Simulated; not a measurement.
# La3In: spectral function in the small cell's zone

How much of the parent's band structure survives the superstructure in La3In? Spin–orbit coupling is left out of the bands unless a step names it.

Main program and level: unnamed code; DFT, LDA+U, plane-wave PAW, default files, scalar-relativistic.

The database entry behind the starting cell differs from later determinations by our own check (about 0.6 % long), so it need not match the best structure at ambient conditions.

## (1) The structure

Symmetry: Pm-3m, No. 221, cubic system. The conventional cell has a = 5.110 Å, b = 5.110 Å, c = 5.110 Å, α = 90.00°, β = 90.00°, γ = 90.00°. Nearest to La lie 8 La at 3.61 Å and 4 In at 3.61 Å. In has 12 La at 3.61 Å nearest. Farther neighbours are not listed.

As a file:

```cif
data_structure
_symmetry_space_group_name_H-M 'Pm-3m'
_symmetry_Int_Tables_number 221
_cell_length_a 5.1100
_cell_length_b 5.1100
_cell_length_c 5.1100
_cell_angle_alpha 90.000
_cell_angle_beta 90.000
_cell_angle_gamma 90.000
_cell_volume 133.43
loop_
_atom_site_label
_atom_site_type_symbol
_atom_site_symmetry_multiplicity
_atom_site_Wyckoff_symbol
_atom_site_fract_x
_atom_site_fract_y
_atom_site_fract_z
_atom_site_occupancy
La1 La 3 c 0.50000 0.50000 0.00000 1
In1 In 1 a 0.00000 0.00000 0.00000 1
```

## (2) Effective bands

The supercell folds the bands of 4 small cells together. Projecting each state on the small cell's wave vectors undoes that and gives the initial-state part of what angle-resolved photoemission maps, without matrix elements.

input.yaml reads:

```yaml
crystal:
  lattice:
    - [5.11, 0.0, 0.0]
    - [0.0, 5.11, 0.0]
    - [0.0, 0.0, 5.11]
  atoms:
    - { symbol: La, position: [0.5, 0.5, 0.0] }
    - { symbol: La, position: [0.5, 0.0, 0.5] }
    - { symbol: La, position: [0.0, 0.5, 0.5] }
    - { symbol: In, position: [0.0, 0.0, 0.0] }
kpoints:
  mp_grid: { grid: [8, 8, 8] }
  band_path:
    path:
      - [[0.0, 0.0, 0.0], [0.0, 0.5, 0.0], [0.5, 0.5, 0.0], [0.0, 0.0, 0.0], [0.5, 0.5, 0.5], [0.0, 0.5, 0.0]]
      - [[0.5, 0.5, 0.5], [0.5, 0.5, 0.0]]
    npoints: 8
scf:
  occupations: { method: fermi_dirac, width: 0.05 }
  n_extra_bands: 10
hamiltonian:
  xc: lda
  pseudopotentials: { kind: paw }
  hubbard: [{ species: La, l: f, u_eff: 6 }]
output:
  forces: true
  stress: true
  dos:
    projected: true
    de: 0.05
    e_range: [-30, 12]
    nscf_kmesh: { grid: [10, 10, 10] }
  fatbands: true
  eigenstates:
    kpoints:
      - [0.0, 0.0, 0.0]
      - [0.0, 0.08333333, 0.0]
      - [0.0, 0.16666667, 0.0]
      - [0.0, 0.25, 0.0]
      - [0.0, 0.33333333, 0.0]
      - [0.0, 0.41666667, 0.0]
      # [... 44 more points ...]
      - [0.16666667, 0.0, 0.0]
      - [0.08333333, 0.0, 0.0]
    e_range: [-9.0, 4.0]
    unfold: { supercell_matrix: [[-1, 1, 1], [1, -1, 1], [1, 1, -1]] }
```

Command:

```sh
$ dft run input.yaml --threads 4 --pin off --max-ram 8192MiB --backend cpu --events-out ev --progress --plain --runs-dir out
```

Numbers of over 12 decimals in the logs are rounded to 6 here.

The log of the run:

```text
La: projections on atomic orbitals take those of the free atom [Kr 4d10] 4f0 5s2 5p6 5d1 6s2, of charge +0.00 (hamiltonian.pseudopotentials.projection_atoms); the dataset's partial waves leave at most 1.9e-5 of an orbital's norm unspanned inside its sphere
In: projections on atomic orbitals take those of the free atom [Kr] 4d10 5s2 5p1, of charge +0.00 (hamiltonian.pseudopotentials.projection_atoms); the dataset's partial waves leave at most 3.8e-6 of an orbital's norm unspanned inside its sphere
scf.n_extra_bands = 10 over 23 filled bands (N_el = 46.0): the run solves 33 bands
Engine: dft, x86_64-unknown-linux-gnu
Pseudopotentials: kind: paw
Pseudopotential: La, paw, valence charge 11, recommended cutoff 420 eV (normal), La.paw
Pseudopotential: In, paw, valence charge 13, recommended cutoff 420 eV (normal), In.paw
Functional definition: SPW92
  exchange = slater_x
  correlation = pw_c
Crystal: 4 atoms, lattice volume = 133.433 Å³
Basis set: ecut = 420 eV, 2553 PW (Γ)
Bands: 33, of which v1, the nominal top of the filled ones, is band 23 counted from 1 (22 counted from 0)
Symmetry: 48 space group operations
Space group: Pm-3m (ITA 221), of the structure as read, at distance tolerance 5.1e-5 Å
k-points: 35 of 512
Non-local potential: La, projectors of the file, l = 0: 3, l = 1: 2, l = 2: 2, l = 3: 3
Non-local potential: In, projectors of the file, l = 0: 2, l = 1: 2, l = 2: 2, l = 3: 2
PAW form: soft (Blöchl's): semilocal exchange-correlation on the pseudo side does not see the compensation charge
PAW frozen core: La, regenerated for the run's functional, and the local potential with it (the file was generated under x = pbe(κ = 0.804, μ = 0.219515), c = pbe(β = 0.066725))
PAW frozen core: In, regenerated for the run's functional, and the local potential with it (the file was generated under x = pbe(κ = 0.804, μ = 0.219515), c = pbe(β = 0.066725))
PAW one-centre angular grid: La, 590 points (default); XC on 64 Gauss nodes
PAW one-centre angular grid: In, 590 points (default); XC on 64 Gauss nodes
Initial density: superposition of atomic densities (chi_scale 0.1, normalization cell, long waves kept (reshape's long-wave potential 0.00 eV rms))
Initial wavefunctions: pseudopotential atomic-orbital guess
Functional: x = slater, c = lda
SCF iter   1: F=—  HF=-23688.222051 eV  |F-HF|=—  |Δ(HF+E_count)|=         —  Δρ=4.34e-2  dr2=7.13e0  ethr=3.10e-3  ⟨swp⟩=8.3  Hψ=5871  notcnv=0  defer=9
preconditioner: auto → Kerker (q_TF=auto, 2.285 Å⁻¹)  [metal: Δε(μ)=0.011 eV  Ē_g=12.505 eV  σ=0.050 eV  W_gap=0.05  n_scr=26 (ndim 8)  ℏωp=20.3 eV  f_vac=0.000  D(μ)=5.52/eV (n_scr^D=32)]
SCF iter   2: F=—  HF=-23686.624610 eV  |F-HF|=—  |Δ(HF+E_count)|=    1.60e0  Δρ=2.07e-2  dr2=1.93e0  ethr=3.10e-3  ⟨swp⟩=3.2  Hψ=2336  notcnv=0  defer=63
SCF iter   3: F=—  HF=-23686.114949 eV  |F-HF|=—  |Δ(HF+E_count)|=   5.10e-1  Δρ=4.75e-3  dr2=7.92e-2  ethr=3.10e-3  ⟨swp⟩=3.8  Hψ=1993  notcnv=0  defer=63
SCF iter   4: F=—  HF=-23686.090356 eV  |F-HF|=—  |Δ(HF+E_count)|=   2.46e-2  Δρ=1.46e-3  dr2=3.61e-3  ethr=1.72e-4  ⟨swp⟩=4.7  Hψ=2767  notcnv=0  defer=66
SCF iter   5: F=—  HF=-23686.089443 eV  |F-HF|=—  |Δ(HF+E_count)|=   9.13e-4  Δρ=2.41e-4  dr2=1.23e-4  ethr=7.85e-6  ⟨swp⟩=2.1  Hψ=1625  notcnv=0  defer=66
SCF iter   6: F=—  HF=-23686.089420 eV  |F-HF|=—  |Δ(HF+E_count)|=   2.30e-5  Δρ=5.59e-5  dr2=6.39e-6  ethr=2.66e-7  ⟨swp⟩=2.0  Hψ=1349  notcnv=0  defer=66
SCF iter   7: F=—  HF=-23686.089421 eV  |F-HF|=—  |Δ(HF+E_count)|=   4.34e-7  Δρ=1.16e-5  dr2=2.82e-7  ethr=1.39e-8  ⟨swp⟩=2.5  Hψ=1977  notcnv=0  defer=66
SCF iter   8: F=-23686.089421 eV  HF=-23686.089421 eV  |F-HF|=8.55e-9  |Δ(HF+E_count)|=   4.94e-8  Δρ=2.32e-6  dr2=1.67e-8  ethr=2.17e-10  ⟨swp⟩=17.5  Hψ=7292  notcnv=0
SCF 1 converged in 8 iterations: F = -23686.089421 eV  dr2 = 1.67e-8
  greatest PAW one-centre occupation: 0.980 electrons in one spin orbital (limit 2), on the In atom at site 3 (counted from 0), in its partial waves of l = 2
NSCF: frozen V_eff on 50 k-points
NSCF: frozen V_eff on 56 k-points
[...]
SCF converged after 8 iterations
Free energy (F): -23686.089421 eV
Harris-Foulkes:  -23686.089421 eV  (|F-HF|=8.55e-9)
Internal energy: -23686.037346 eV  (E = F + TS)
E sigma→0 (E₀):  -23686.063383 eV
Entropy (-TS):   -0.052074 eV (-13.019 meV/atom)
Fermi energy:    10.950537 eV
--- Per-component energies (eV) ---
  E_band       = -151.611719
  E_kinetic    = 824.796791
  E_local      = -2152.207026  (includes V_loc(G=0)·N_el)
  E_nonlocal   = 657.120526
  E_hartree    = 780.175280
  E_xc         = -630.794711
  E_vxc        = -546.060265  (∫ρ·V_xc dr)
  E_hubbard    = 0.318991  (on-site DFT+U / exact-exchange correction)
  E_vhub       = 0.318094  (the Hubbard potential's part of the band-sum identity)
  E_paw        = -19739.871196  (= ΣΔE_a)
  E_vpaw       = -495.929507  (= ΣTr[D̂ρ^β])
  E_aug_tail   = 0.000023  (compensation charges beyond the density's cutoff)
  E_ewald      = -3426.828709
  E_core_change = 1.252685  (= ΣΔE_core)
  E_smearing   = -0.052074  (= −TS)
  E_closure    = -0.000000  (closes the sum)
  Σ components = -23686.089421   (vs F -23686.089421, Δ=0.00e0)
--- Forces (eV/Å), atoms counted from 1 ---
  atom   1  La     0.00000000    -0.00000000     0.00000000
  atom   2  La     0.00000000    -0.00000000    -0.00000000
  atom   3  La     0.00000000     0.00000000    -0.00000000
  atom   4  In     0.00000000     0.00000000     0.00000000
  max |Σ_I F_I| component: 2.24e-29 eV/Å
--- Stress (GPa, compression-positive) ---
       -3.212153       0.000000       0.000000
        0.000000      -3.212153       0.000000
       -0.000000       0.000000      -3.212153
  P = ⅓ Tr σ = -3.2122 GPa (-32.122 kbar)
--- Band table (eV; the first three rows and the last of 35) ---
  k-point 0: bands = [... 19 lower, 9.9749, 9.9749, 10.0170, 10.0170, 10.0170, 12.2080, 12.2080, 12.2080, ... 6 higher]
  k-point 1: bands = [... 19 lower, 9.8364, 10.0607, 10.0743, 10.0743, 10.1303, 11.9623, 12.0404, 12.0404, ... 6 higher]
  k-point 2: bands = [... 19 lower, 9.3799, 10.1770, 10.1770, 10.1776, 10.5721, 11.8721, 11.9048, 11.9048, ... 6 higher]
  k-point 34: bands = [... 19 lower, 9.7190, 9.7190, 11.2763, 11.2763, 11.2763, 12.1673, 12.1673, 12.1673, ... 6 higher]
Occupation matrices written to <dir>
```

Wall time 5.5 s (4 threads of AMD EPYC 9R45, shared host); peak memory 0.77 GiB.

Reading the cycles: dr2 is the Hartree energy of the density residual (eV), the measure of convergence; HF is the Harris–Foulkes estimate of the energy, which meets the free energy F at convergence.

This step gave:

* free energy: -23686.0894 eV
* energy at zero smearing: -23686.0634 eV
* smearing term TS: 0.05207 eV
* Fermi energy: 10.95 eV
* symmetry operations: 48
* pressure: -3.212 GPa
* zero of energy: Fermi level
* share of occupied states in no projected shell: 7.00e-4 of the occupied states in the window
* DOS at the Fermi level: 6.353 states/eV/cell

A(k,E), total over k along the path and E. Zero: Fermi level.

Ten even steps from '0' (0.00 eV⁻¹) to '9' (2.23 eV⁻¹), each cell a mean:
```
932530111344243397467542234101
023310000044651000000211211100
003610000113211100102113014100
356244532100101233213453142445
010001012012422301230120433100
000000001223352000121335300200
012442124221001100112003333441
321126995431111233121242144359
000011001334421000001311211210
011031001000001100121000000000
100211110000000011000000001001
000000000000000000000000000000
000000000000000000000000000000
000000000000000000000000000000
000100000011220000000000110000
012010000000003100221111000000
320000000000000333100000000000
000000000000000000000000000000
000000000000000000000000000000
000000000000000000000000000000
000000000000000000000000000000
000000000000000000000000000000
```
Columns: k along the path (Å⁻¹) from 0 to 5.52 (not evenly spaced); rows upwards: E (eV) from -8.69 to 2.92.

The electronic bands at the labelled points (eV, zero at the Fermi level; # counts the bands kept):

```tsv
point	#3	#4	#5	#6	#7	#8	#9	#10
Γ	-0.96	-0.96	-0.92	-0.92	-0.92	1.27	1.27	1.27
halfway	-1.56	-0.76	-0.76	-0.76	-0.36	0.94	0.97	0.97
X	-1.24	-0.74	-0.74	-0.55	0.65	1.47	1.47	1.52
halfway	-1.14	-1.08	-0.78	-0.11	0.38	0.63	1.48	1.49
M	-1.46	-1.37	0.03	0.03	0.36	0.55	1.45	1.45
halfway	-1.27	-1.19	-1.00	-0.35	-0.04	0.29	1.27	1.30
Γ	-0.96	-0.96	-0.92	-0.92	-0.92	1.27	1.27	1.27
halfway	-1.12	-0.79	-0.79	-0.02	-0.02	0.64	1.17	1.17
R	-1.22	-1.22	0.34	0.34	0.34	1.23	1.23	1.23
halfway	-1.52	-0.65	-0.21	0.11	0.18	0.70	0.78	1.04
X	-1.24	-0.74	-0.74	-0.55	0.65	1.47	1.47	1.52
jump to R	-1.22	-1.22	0.34	0.34	0.34	1.23	1.23	1.23
halfway	-1.27	-0.71	-0.55	0.01	0.01	1.22	1.22	1.47
M	-1.46	-1.37	0.03	0.03	0.36	0.55	1.45	1.45
```

Of the projections kept (La s, La d, La f, In s, In p, not projected), the largest for each band there; the rest of the weight can lie on other orbitals:

```tsv
point	#3	#4	#5	#6	#7	#8	#9	#10
Γ	La d 0.91	La d 0.91	La d 1.00	La d 1.00	La d 1.00	In p 0.86	In p 0.86	In p 0.86
X	La d 0.79	La d 0.65	La d 0.65	La d 0.98	La d 0.92	La d 0.89	La d 0.89	La d 0.73
M	In p 0.40	La d 0.70	La d 0.91	La d 0.91	La d 0.59	La d 0.94	La d 0.87	La d 0.87
Γ	La d 0.91	La d 0.91	La d 1.00	La d 1.00	La d 1.00	In p 0.86	In p 0.86	In p 0.86
R	La d 0.80	La d 0.80	In p 0.89	In p 0.89	In p 0.89	La d 1.00	La d 1.00	La d 1.00
X	La d 0.79	La d 0.65	La d 0.65	La d 0.98	La d 0.92	La d 0.89	La d 0.89	La d 0.73
```

Peaks of A(k,E) at the labelled points: for each region the eleven nearest the zero at most, each over 6 % of that point's highest, and the highest may be left out; weight and spread sum the levels within three half widths or 0.3 eV, so near peaks share levels. Peaks of the spectral function:

```tsv
point	weight on	E (eV)	A (1/eV)	weight near the peak	rms spread of levels (eV)
Γ	total	-5.93	2.296	0.582	0
Γ	total	-2.67	0.863	0.215	0
Γ	total	-0.93	2.092	0.548	0.018
Γ	total	1.27	1.654	0.409	0
Γ	total	2.91	8.603	2.159	0
X	total	-5.93	0.552	0.139	0
X	total	-2.67	1.055	0.262	0
X	total	-0.95	5.483	1.484	0.021
X	total	1.27	3.445	0.864	0
X	total	2.91	1.145	0.28	0
U	total	-5.19	0.624	0.156	0
U	total	-1.81	1.005	0.235	0
U	total	-1.27	2.454	0.809	0.11
U	total	-1.01	0.961	0.809	0.11
U	total	-0.35	2.283	0.56	0
U	total	0.29	0.847	0.197	0
U	total	1.29	1.691	0.425	0.008
U	total	2.57	0.511	0.103	0
K	total	-5.19	0.624	0.156	0
K	total	-1.81	1.005	0.235	0
K	total	-1.27	2.454	0.809	0.11
K	total	-1.01	0.961	0.809	0.11
K	total	-0.35	2.283	0.56	0
K	total	0.29	0.847	0.197	0
K	total	1.29	1.691	0.425	0.008
K	total	2.57	0.511	0.103	0
L	total	-5.41	0.994	0.25	0
L	total	-1.23	2.965	0.75	0
L	total	0.33	3.006	0.75	0
L	total	1.23	3.02	0.75	0
L	total	2.55	3.036	0.75	0
W	total	-4.89	0.621	0.155	0
W	total	-2.57	0.673	0.165	0
W	total	-1.25	1.378	0.325	0
W	total	-0.75	3.306	0.824	0.007
W	total	0.65	1.678	0.415	0
W	total	1.47	3.011	0.834	0.057
W	total	1.97	0.932	0.197	0
W	total	2.51	1.181	0.254	0
W	total	2.83	2.131	0.696	0.067
```

The DOS has structure finer than the step of the table below, so its rows give means over 1 eV, whole bins alone (the curve runs from -19.2 to 2.62 eV). Peaks (eV: height): total -16.2: 23.1, -13.8: 50.3, 1.1: 8.65; La 5d -1.3: 4.33, -0.8: 4.97, 0.0: 5.21, 1.1: 7.00; In 5p -2.0: 1.07, -1.3: 1.80, -1.1: 1.30, -0.7: 1.34; La 6s -16.9: 0.228, -5.0: 0.598, -2.0: 1.34, -1.3: 1.05; In 5s -4.9: 3.11.

* holds the states left over by the projection beside any projected weight of its own. The DOS by E, zero at the Fermi level; means over each step; 7 of 9 lines; values in states/eV/cell:

```tsv
E (eV)	total	La 5d	In 5p	La 6s	In 5s	La 6p*	La 4f
-18	0.179	0.00337	6.2e-5	0.00395	4.1e-5	0	3.9e-5
-17	10.1	0.222	0.123	0.135	0.0166	0	0.00663
-16	7.75	0.0774	0.0109	0.0237	8.6e-4	0	0.00452
-15	0	0	0	0	0	0	0
-14	10.0	0.0202	8.1e-5	0.00566	4.8e-6	0.0328	0.00124
-13	0	0	0	0	0	0	0
-12	0	0	0	0	0	0	0
-11	0	0	0	0	0	0	0
-10	0	0	0	0	0	0	0
-9	0	0	0	0	0	0	0
-8	0	0	0	0	0	0	0
-7	0	0	0	0	0	0	0
-6	0.121	0.0149	9.7e-4	0.0518	0.0518	0.00179	1.2e-4
-5	1.88	0.433	0.0126	0.267	1.10	0.0590	0.00801
-4	0	0	0	0	0	0	0
-3	0.0197	0.0119	0.00180	0.00561	1.4e-4	1.8e-4	2.4e-5
-2	1.94	0.820	0.483	0.551	0.0265	0.0491	0.00632
-1	5.80	3.89	1.18	0.486	0.0279	0.158	0.0535
0	4.50	3.58	0.519	0.173	0.0151	0.128	0.0863
1	5.37	4.24	0.493	0.171	0.0434	0.207	0.216
2	2.87	2.21	0.0641	0.136	0.0429	0.116	0.298
```

(Part 1 of 2 ends here.)

[Logs are printed without paths, hosts, clocks, repeated set-up lines and the standing remarks that a program may print on its own settings, such as how far it seeks lower states.]

[Hosts, paths, dates, database ids (printed as entryN), source tags and the programs' standing remarks are cut or masked in the printed files.]

[Maps of the electrostatic potential energy from the program leave out the sawtooth potential of an applied field or a dipole correction, so their vacuum need not be flat; work functions include it.]
